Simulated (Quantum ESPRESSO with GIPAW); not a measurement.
# From 13C NMR to local structure in ScAlCO

A crystal of composition ScAlCO (one database entry, not always the ambient form) has the 13C spectrum and parameters below, calculated by GIPAW (PBEsol; shifts against TMS, scatter of the reference line 0.8 ppm; spans on the shift scale).

Simulated spectrum, 13C MAS at 30 kHz, 20 T (214.2 MHz), lines broadened by 0.8 ppm; rigid lattice, with dipolar and J couplings left out: a single narrow line at 161.0 ppm.

| line | δ_iso (ppm) | relative area | span (ppm) | skew |
| --- | --- | --- | --- | --- |
| A | 161.0 | 1 | 79.9 | 1.00 |

What coordination and symmetry does each C site have?

A: skew ±1 point to an axis of order three or more.  The structure behind these values (space group P6_3mc; other structures could give like values):

| line | surroundings | neighbours | bonds (Å) | site symmetry |
| --- | --- | --- | --- | --- |
| A | CAl3Sc3 | 6 | 2.04 to 2.33 | 3m |

Measured cost of this study's runs, whether or not they are used above (PBEsol, ScAlCO, 8 atoms, k-mesh 12×12×4, cutoff 60 Ry), all on 4 MPI ranks of Intel Xeon Gold 6455B (Sapphire Rapids), shared host:

| program | run | wall time |
| --- | --- | --- |
| Quantum ESPRESSO's pw.x | SCF | 2.6 min |
| Quantum ESPRESSO's gipaw.x | NMR shieldings | 14 min |

Each time is that of one step. Some steps read the files of earlier runs, which need not all be listed here.

[Hosts, paths, dates, database ids (printed as entryN), source tags and the programs' standing remarks are cut or masked in the printed files.]

[This study's Quantum ESPRESSO runs used a patched development version (8.0dev).]
